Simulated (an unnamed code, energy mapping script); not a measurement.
**Spin model of Mn3Si from collinear orders**

Wanted: the magnetic order of Mn3Si, its couplings and an estimate of its ordering temperature, by PBE.

Method: PBE; plane waves, collinear spin, no spin–orbit coupling, in the unnamed code.

In doubt: warnings of the run leave room for a lower electronic state (step 2), so energies may not be the lowest and differences between runs may mislead.

## 1. Set-up

Symmetry: Fm-3m, No. 225, cubic system. The conventional cell has a = 5.722 Å, b = 5.722 Å, c = 5.722 Å, α = 90.00°, β = 90.00°, γ = 90.00°. Mn has 8 Mn at 2.48 Å and 6 Si at 2.86 Å nearest. Mn has 4 Si at 2.48 Å and 4 Mn at 2.48 Å nearest. Nearest to Si lie 14 Mn at 2.48 to 2.86 Å. Farther neighbours are not listed.

A plain semilocal functional is the cheapest rung. It tends to spread open shells too far.

## 2. Which atoms carry moments

One run in the crystal's own cell, under PBE with U = 3.6 eV on Mn d, ortho-atomic projectors, shows which elements keep a moment. Transition or f elements with 0.3 μB or more enter the spin model; moments induced on other atoms do not.

Input file input.yaml:

```yaml
crystal:
  lattice:
    - [0.0, 2.861, 2.861]
    - [2.861, 0.0, 2.861]
    - [2.861, 2.861, 0.0]
  atoms:
    - { symbol: Mn, position: [0.5, 0.5, 0.5], spin: 3.5 }
    - { symbol: Mn, position: [0.25, 0.25, 0.25], spin: 3.5 }
    - { symbol: Mn, position: [0.75, 0.75, 0.75], spin: 3.5 }
    - { symbol: Si, position: [0.0, 0.0, 0.0] }
magnetization:
  spin_polarized: true
kpoints:
  mp_grid: { grid: [12, 12, 12] }
hamiltonian:
  xc: pbe
  hubbard:
    sites: [{ species: Mn, l: d, u_eff: 3.6 }]
    projectors: ortho-atomic
scf:
  occupations: { method: fermi_dirac, width: 0.1 }
output:
  eigenvalues: true
```

Run with:

```sh
$ dft run input.yaml --threads 4 --pin off --max-ram 8192MiB --backend cpu --events-out ev --progress --plain --runs-dir out
```

Numbers of over 12 decimals in the logs are rounded to 6 here.

The program printed:

```text
Engine: dft, aarch64-unknown-linux-gnu
Pseudopotentials: kind: paw
Pseudopotential: Mn, paw, valence charge 15, recommended cutoff 420 eV (normal), Mn.paw
Pseudopotential: Si, paw, valence charge 4, recommended cutoff 420 eV (normal), Si.paw
Functional definition: PBE
  parameter kappa = 0.804
  parameter beta = 0.066725
  exchange = pbe_x(kappa = kappa, mu = beta*pi^2/3)
  correlation = pbe_c(beta = beta)
Crystal: 4 atoms, lattice volume = 46.836 Å³
Basis set: ecut = 420 eV, 941 PW (Γ)
Bands: 36, of which v1, the nominal top of the filled ones, is band 25 counted from 1 (24 counted from 0)
Symmetry: 48 space group operations
Space group: Fm-3m (ITA 225), of the structure as read, at distance tolerance 3.6e-5 Å
Magnetic group: BNS 225.116 (UNI 1618), of the structure as read, at distance tolerance 3.6e-5 Å
k-points: 72 of 1728
Non-local potential: Mn, projectors of the file, l = 0: 3, l = 1: 2, l = 2: 3, l = 3: 1
Non-local potential: Si, projectors of the file, l = 0: 2, l = 1: 2, l = 2: 2
PAW form: soft (Blöchl's): semilocal exchange-correlation on the pseudo side does not see the compensation charge
PAW one-centre angular grid: Mn, 590 points (default); XC on 64 Gauss nodes
PAW one-centre angular grid: Si, 110 points (default); XC on 64 Gauss nodes
Initial density: superposition of atomic densities (chi_scale 0.1, normalization cell)
Starting moments: Σ|m| = 10.5 μB on 3 of 4 sites
Initial wavefunctions: pseudopotential atomic-orbital guess
Functional: x = pbe(κ = 0.804, μ = 0.219515), c = pbe(β = 0.066725)
iter 1 solved again at ethr=9.56e-4 eV; its pass at ethr=3.10e-3 eV (dr2=4.68e-1 eV) is discarded
SCF iter   1: F=—  HF=-12323.265386 eV  |F-HF|=—  |Δ(HF+E_count)|=         —  Δρ=3.03e-2 (↑3.03e-2 ↓2.48e-2)  dr2=4.63e-1  dr2_m=2.29e-1  M=10.358 μB ∫|m|=10.676 μB  β_m=1.00  ethr=9.56e-4  ⟨swp⟩=1.1  Hψ=24681  notcnv=0
preconditioner: auto → Kerker (q_TF=auto, 2.749 Å⁻¹)  [metal: Δε(μ)=0.002 eV  Ē_g=8.495 eV  σ=0.100 eV  W_gap=0.00  n_scr=14 (ndim 8)  ℏωp=27.1 eV  f_vac=0.000  D(μ)=4.12/eV (n_scr^D=58)]
spin=Collinear: Kerker preconditioning applied to the charge; magnetization (m = ρ↑ − ρ↓) channel mixes plain (no charge-response kernel on spin).
SCF iter   2: F=—  HF=-12323.979395 eV  |F-HF|=—  |Δ(HF+E_count)|=   7.14e-1  Δρ=1.21e-2 (↑1.17e-2 ↓1.21e-2)  dr2=1.82e-1  dr2_m=1.67e-2  M=10.290 μB ∫|m|=10.833 μB  β_m=1.00  ethr=9.45e-4  ⟨swp⟩=2.4  Hψ=8899  notcnv=0
SCF iter   3: F=—  HF=-12324.260956 eV  |F-HF|=—  |Δ(HF+E_count)|=   2.82e-1  Δρ=8.38e-3 (↑8.23e-3 ↓8.38e-3)  dr2=1.16e-1  dr2_m=1.80e-3  M=10.267 μB ∫|m|=10.875 μB  β_m=1.00  ethr=3.71e-4  ⟨swp⟩=2.0  Hψ=7243  notcnv=0  defer=124
[...]
SCF 3 converged in 2 iterations: F = -12324.640802 eV  dr2 = 4.19e-11
Symmetry: 4 space group operations
k-points: 476 of 1728
[...]
spin=Collinear: Kerker preconditioning applied to the charge; magnetization (m = ρ↑ − ρ↓) channel mixes plain (no charge-response kernel on spin).
[...]
an SCF along what the orbitals of the run's state read of its open shells (or to have them read: on a GPU, or by another smearing), with 44 of the crystal's symmetry operations given up (476 k-points in place of 72), reached no lower state that the run goes on to. This is no proof of a minimum
WARN: an SCF from ferrimagnetic starting moments (-3.79, 3.50, 3.50, 0.00 Bohr magnetons, atom by atom) was not made, by what the run has read of turns of its moments that order reads lower: the deck asks for what bars it, or types moments that do (magnetization.spin_polarized, in the input reference, names some of the keys), or the run goes by scf.lower_state_search: light, the default, which as a rule tries one only behind a close that has lost an order of both signs, or on which an open d or half-filled 4f shell of a PAW file has lost a moment that was set nearer to Hund's than to what is left; [rest of the remark cut]
SCF converged after 2 iterations
Magnetization: 10.1732 μB (29.5866 up, 19.4134 down)
Absolute magnetization: 10.8102 μB (∫|ρ↑−ρ↓|, with the PAW one-centre terms)
Spin contamination: 0.3207 ħ² per cell (⟨S²⟩ above its minimum at these occupations)
Per-site moments (μB) at R_I (Å): [(3.414675, 1.022051), (3.300203, 1.022051), (3.300203, 1.022051), (-0.202920, 1.022051)]
Free energy (F): -12324.640802 eV
Harris-Foulkes:  -12324.640802 eV  (|F-HF|=1.82e-12)
Internal energy: -12324.578796 eV  (E = F + TS)
E sigma→0 (E₀):  -12324.609799 eV
Entropy (-TS):   -0.062006 eV (-15.502 meV/atom)
Fermi energy:    17.895759 eV
--- Per-component energies (eV) ---
  E_band       = -551.498294
  E_kinetic    = 969.159053
  E_local      = -5786.965700  (includes V_loc(G=0)·N_el)
  E_nonlocal   = 770.803905
  E_hartree    = 2461.461516
  E_xc         = -400.555474
  E_vxc        = -489.173818  (∫ρ·V_xc dr)
  E_hubbard    = 5.697311  (on-site DFT+U / exact-exchange correction)
  E_vhub       = -20.589839  (the Hubbard potential's part of the band-sum identity)
  E_paw        = -4425.911953  (= ΣΔE_a)
  E_vpaw       = -917.654546  (= ΣTr[D̂ρ^β])
  E_aug_tail   = -0.000022  (compensation charges beyond the density's cutoff)
  E_ewald      = -5918.267432
  E_smearing   = -0.062006  (= −TS)
  E_closure    = 0.000000  (closes the sum)
  Σ components = -12324.640802   (vs F -12324.640802, Δ=0.00e0)
--- Band table (eV; the first three rows and the last of 326) ---
  k-point 0 ↑: bands = [... 21 lower, 15.1702, 15.1702, 15.2748, 15.3518, 15.5847, 15.6385, 15.7121, 20.7077, ... 7 higher]
  k-point 1 ↑: bands = [... 21 lower, 15.0461, 15.0873, 15.1375, 15.3396, 15.5697, 15.7001, 15.7310, 20.2696, ... 7 higher]
  k-point 2 ↑: bands = [... 21 lower, 14.7300, 14.8724, 14.8773, 15.3144, 15.5368, 15.7486, 15.7802, 19.4987, ... 7 higher]
  k-point 162 ↓: bands = [... 21 lower, 19.1910, 19.1910, 20.2225, 21.0442, 21.0442, 21.0916, 21.2880, 21.2880, ... 7 higher]
Occupation matrices written to <dir>
```

The job ended after 2.9 min (4 threads of Arm Neoverse V1, shared host; peak memory 4.8 GiB).

Reading the cycles: dr2 is the Hartree energy of the density residual (eV), the measure of convergence; HF is the Harris–Foulkes estimate of the energy, which meets the free energy F at convergence.

Spin moment in the sphere by atom:

```
atom  spin moment in the sphere (μB)
 Mn1                            3.41
 Mn2                            3.30
 Mn3                            3.30
 Si4                           -0.20
```

The run ends ferromagnetic; Mn carries the moments.

## 3. Order 1: parallel, cell A of 4 atoms

The parallel order is the zero of energy for this cell and mesh.

Edit input.yaml of step 2 so:

```diff
@@ -16,5 +16,2 @@
   xc: pbe
-  hubbard:
-    sites: [{ species: Mn, l: d, u_eff: 3.6 }]
-    projectors: ortho-atomic
 scf:
@@ -23 +20,5 @@
   eigenvalues: true
+  write_density: true
+  write_potential: true
+  elf: true
+  volumetric_format: npy
```

The program printed:

```text
[...]
Crystal: 4 atoms, lattice volume = 46.836 Å³
Basis set: ecut = 420 eV, 941 PW (Γ)
Bands: 36, of which v1, the nominal top of the filled ones, is band 25 counted from 1 (24 counted from 0)
[... 1 set-up line as in the run before ...]
[...]
k-points: 72 of 1728
[...]
Starting moments: Σ|m| = 10.5 μB on 3 of 4 sites
[...]
SCF iter   1: F=—  HF=-12336.785339 eV  |F-HF|=—  |Δ(HF+E_count)|=         —  Δρ=2.86e-1 (↑2.86e-1 ↓1.75e-1)  dr2=5.82e0  dr2_m=2.23e1  M=2.634 μB ∫|m|=2.842 μB  β_m=0.30  ethr=3.10e-3  ⟨swp⟩=5.3  Hψ=18140  notcnv=0  defer=4
[...]
SCF iter  16: F=-12333.605839 eV  HF=-12333.605839 eV  |F-HF|=1.17e-8  |Δ(HF+E_count)|=   3.93e-9  Δρ=3.55e-6 (↑3.55e-6 ↓2.63e-6)  dr2=1.41e-8  dr2_m=1.01e-10  M=1.029 μB ∫|m|=4.463 μB  ethr=1.99e-10  ⟨swp⟩=6.3  Hψ=16247  notcnv=0
SCF 1 converged in 16 iterations: F = -12333.605839 eV  dr2 = 1.41e-8
[...]
at 1 of the mixer's solves, the last at iteration 5, it left a direction of its history that read negative out of its fit and stepped the other way along it
WARN: the starting moments were not kept: 2 of 3 ended reversed and 1 kept their direction, counting a site from 0.1 μB. The largest reversed, site 1 (counted from 0, in the order of the report's site_moments_mub), started with +3.5 μB and closes at -8.0e-1 μB in its sphere. The net magnetisation is 1.0e0 μB in size, at most 0.1 of the 10.5 μB that the starting moments add up to as vectors. The SCF closed on another  [...]
SCF converged after 16 iterations
Magnetization: 1.0287 μB (25.0144 up, 23.9856 down)
Absolute magnetization: 4.4633 μB (∫|ρ↑−ρ↓|, with the PAW one-centre terms)
[...]
Per-site moments (μB) at R_I (Å): [(2.555780, 1.022051), (-0.803299, 1.022051), (-0.803299, 1.022051), (0.039468, 1.022051)]
Free energy (F): -12333.605839 eV
[...]
Internal energy: -12333.510058 eV  (E = F + TS)
E sigma→0 (E₀):  -12333.557949 eV
Entropy (-TS):   -0.095781 eV (-23.945 meV/atom)
Fermi energy:    17.266251 eV
[...]
--- Band table (eV; the first three rows and the last of 144) ---
  k-point 0 ↑: bands = [... 21 lower, 17.1070, 17.1070, 18.0269, 18.0269, 18.0269, 18.5118, 18.5118, 20.6512, ... 7 higher]
  k-point 1 ↑: bands = [... 21 lower, 17.0924, 17.0924, 17.8959, 17.9389, 17.9389, 18.5028, 18.5028, 20.7058, ... 7 higher]
  k-point 2 ↑: bands = [... 21 lower, 17.0500, 17.0500, 17.6263, 17.7254, 17.7254, 18.4416, 18.4416, 20.6681, ... 7 higher]
  k-point 71 ↓: bands = [... 21 lower, 15.7377, 16.2524, 16.4745, 18.2282, 18.2282, 18.3873, 18.3873, 18.7441, ... 7 higher]
```

Wall time 8.8 s (4 threads); peak memory 0.52 GiB; 31 s of CPU time.

Spin moment in the sphere by atom:

```
atom  spin moment in the sphere (μB)
 Mn1                            2.56
 Mn2                           -0.80
 Mn3                           -0.80
 Si4                            0.04
```

The run ends ferrimagnetic, not as typed: a moment turned or collapsed in the SCF or in the program's search for a lower state.

Spin density in the ac plane of the conventional cell at fractional y = 0.000, with atoms of Mn and Si within 0.2 Å of it.

Ten even steps from '0' (0.0 e/Å³) to '9' (4.4 e/Å³), each cell a mean:
```
0000001572000000
0000000120000000
0000000000000000
0000000000000000
0000000000000000
0000000000000000
4100000000000002
9400000000000027
7200000000000015
2000000000000001
0000000000000000
0000000000000000
0000000000000000
0000000000000000
0000000241000000
0000002794000000
```
Columns run along a (5.7 Å), rows up along c (5.7 Å), edges of the conventional cell, whose origin can differ from the input's. Atoms in or near the plane, at fractional coordinates: Mn at (0.50, 0.00), Mn at (0.00, 0.50), Si at (0.00, 0.00), Si at (0.50, 0.50).

ELF in the ac plane of the conventional cell at fractional y = 0.000, with atoms of Mn and Si within 0.2 Å of it. It is the smooth field of the valence electrons, not physical close to the nuclei.

Ten even steps from '0' (0.18) to '9' (0.85), each cell a mean:
```
1265203895003641
3565210341024664
6654321000133466
3433332212333343
0123345555433320
1012356656643100
6301465224652015
9610363122551049
9500364112652038
4102466435652103
0013346666543210
1233334334333322
5543332001233455
5664310010123566
2465201563014652
2255104996103631
```
Columns run along a (5.7 Å), rows up along c (5.7 Å), edges of the conventional cell, whose origin can differ from the input's. Atoms in or near the plane, at fractional coordinates: Mn at (0.50, 0.00), Mn at (0.00, 0.50), Si at (0.00, 0.00), Si at (0.50, 0.50).

## 4. Run 2 (parallel; cell B, 8 atoms)

The parallel order again, as the reference for this cell.

Input file input.yaml:

```yaml
crystal:
  lattice:
    - [0.0, -2.861, -2.861]
    - [-2.861, 0.0, -2.861]
    - [2.861, 2.861, -5.722]
  atoms:
    - { symbol: Mn, position: [0.75, 0.75, 0.75], spin: 3.5 }
    - { symbol: Mn, position: [0.25, 0.25, 0.25], spin: 3.5 }
    - { symbol: Mn, position: [0.125, 0.125, 0.625], spin: 3.5 }
    - { symbol: Mn, position: [0.625, 0.625, 0.125], spin: 3.5 }
    - { symbol: Mn, position: [0.375, 0.375, 0.875], spin: 3.5 }
    - { symbol: Mn, position: [0.875, 0.875, 0.375], spin: 3.5 }
    - { symbol: Si, position: [0.5, 0.5, 0.5] }
    - { symbol: Si, position: [0.0, 0.0, 0.0] }
magnetization:
  spin_polarized: true
kpoints:
  mp_grid: { grid: [11, 11, 11] }
hamiltonian:
  xc: pbe
scf:
  occupations: { method: fermi_dirac, width: 0.1 }
output:
  eigenvalues: true
```

The program printed:

```text
[...]
Crystal: 8 atoms, lattice volume = 93.673 Å³
Basis set: ecut = 420 eV, 1853 PW (Γ)
Bands: 72, of which v1, the nominal top of the filled ones, is band 49 counted from 1 (48 counted from 0)
Symmetry: 24 space group operations
[...]
k-points: 146 of 1331
[...]
Starting moments: Σ|m| = 21 μB on 6 of 8 sites
[...]
SCF iter   1: F=—  HF=-24673.618717 eV  |F-HF|=—  |Δ(HF+E_count)|=         —  Δρ=2.87e-1 (↑2.87e-1 ↓1.75e-1)  dr2=1.17e1  dr2_m=4.48e1  M=5.250 μB ∫|m|=5.666 μB  β_m=0.30  ethr=3.10e-3  ⟨swp⟩=5.7  Hψ=73383  notcnv=0  defer=139
[...]
SCF iter  15: F=-24667.211693 eV  HF=-24667.211693 eV  |F-HF|=5.73e-8  |Δ(HF+E_count)|=   8.51e-9  Δρ=3.99e-6 (↑3.79e-6 ↓3.99e-6)  dr2=6.04e-8  dr2_m=2.80e-10  M=2.057 μB ∫|m|=8.926 μB  ethr=2.66e-11  ⟨swp⟩=7.6  Hψ=70107  notcnv=0
SCF 1 converged in 15 iterations: F = -24667.211693 eV  dr2 = 6.04e-8
[...]
SCF converged after 15 iterations
Magnetization: 2.0575 μB (50.0287 up, 47.9713 down)
Absolute magnetization: 8.9259 μB (∫|ρ↑−ρ↓|, with the PAW one-centre terms)
[...]
Per-site moments (μB) at R_I (Å): [(2.555838, 1.022051), (2.555838, 1.022051), (-0.803337, 1.022051), (-0.803337, 1.022051), (-0.803337, 1.022051), (-0.803337, 1.022051), (0.039466, 1.022051), (0.039466, 1.022051)]
Free energy (F): -24667.211693 eV
[...]
Internal energy: -24667.020014 eV  (E = F + TS)
E sigma→0 (E₀):  -24667.115853 eV
Entropy (-TS):   -0.191679 eV (-23.960 meV/atom)
Fermi energy:    17.266200 eV
[...]
--- Band table (eV; the first three rows and the last of 292) ---
  k-point 0 ↑: bands = [... 45 lower, 16.9540, 16.9540, 17.1071, 17.1071, 17.7981, 17.7981, 18.0269, 18.0269, ... 19 higher]
  k-point 1 ↑: bands = [... 45 lower, 16.9931, 16.9931, 17.1027, 17.1027, 17.8245, 17.8245, 17.9852, 17.9995, ... 19 higher]
  k-point 2 ↑: bands = [... 45 lower, 17.0754, 17.0754, 17.0897, 17.0897, 17.8739, 17.8987, 17.8987, 17.9234, ... 19 higher]
  k-point 145 ↓: bands = [... 45 lower, 16.1487, 16.3609, 16.3874, 18.1513, 18.2027, 18.2490, 18.2522, 18.4009, ... 19 higher]
```

Elapsed: 62 s, on 4 threads; peak memory 1.5 GiB; 4 min of CPU time.

Spin moment in the sphere by atom:

```
atom  spin moment in the sphere (μB)
 Mn1                            2.56
 Mn2                            2.56
 Mn3                           -0.80
 Mn4                           -0.80
 Mn5                           -0.80
 Mn6                           -0.80
 Si7                            0.04
 Si8                            0.04
```

The run ends ferrimagnetic, not as typed: a moment turned or collapsed in the SCF or in the program's search for a lower state.

## 5. Mapping onto a Heisenberg model

Each energy difference is a sum of couplings weighted by the pairs that the order reverses. A few near shells are fitted to the differences by least squares. Energies are those extrapolated to zero occupation width, not the free energies F.

The orders that converged (zero: parallel moments in the same cell):

```
                                          order  atoms  energy (meV a magnetic atom)  moments (μB)  moments kept as typed
parallel in cell A (typed; ended ferrimagnetic)      4                             -  0.80 to 2.56                     no
parallel in cell B (typed; ended ferrimagnetic)      8                             -  0.80 to 2.56                     no
```

No pair of orders in one cell converged with its signs kept, so no coupling can be fitted.

## 6. Results

```json
{"couplings": "not obtained"}
```

**Reading.** Only parallel starts were run, since none kept its moments as typed; they end ferrimagnetic.

[Logs and program files are shortened in this print: banners, set-up blocks, solver, clock and traceback lines can be left out without a mark of their own.]

[Logs are printed without paths, hosts, clocks, repeated set-up lines and the standing remarks that a program may print on its own settings, such as how far it seeks lower states.]

[Hosts, paths, dates, database ids (printed as entryN), source tags and the programs' standing remarks are cut or masked in the printed files.]

[Where a cell is said to come from a database of computed structures, the database is the Materials Project.]
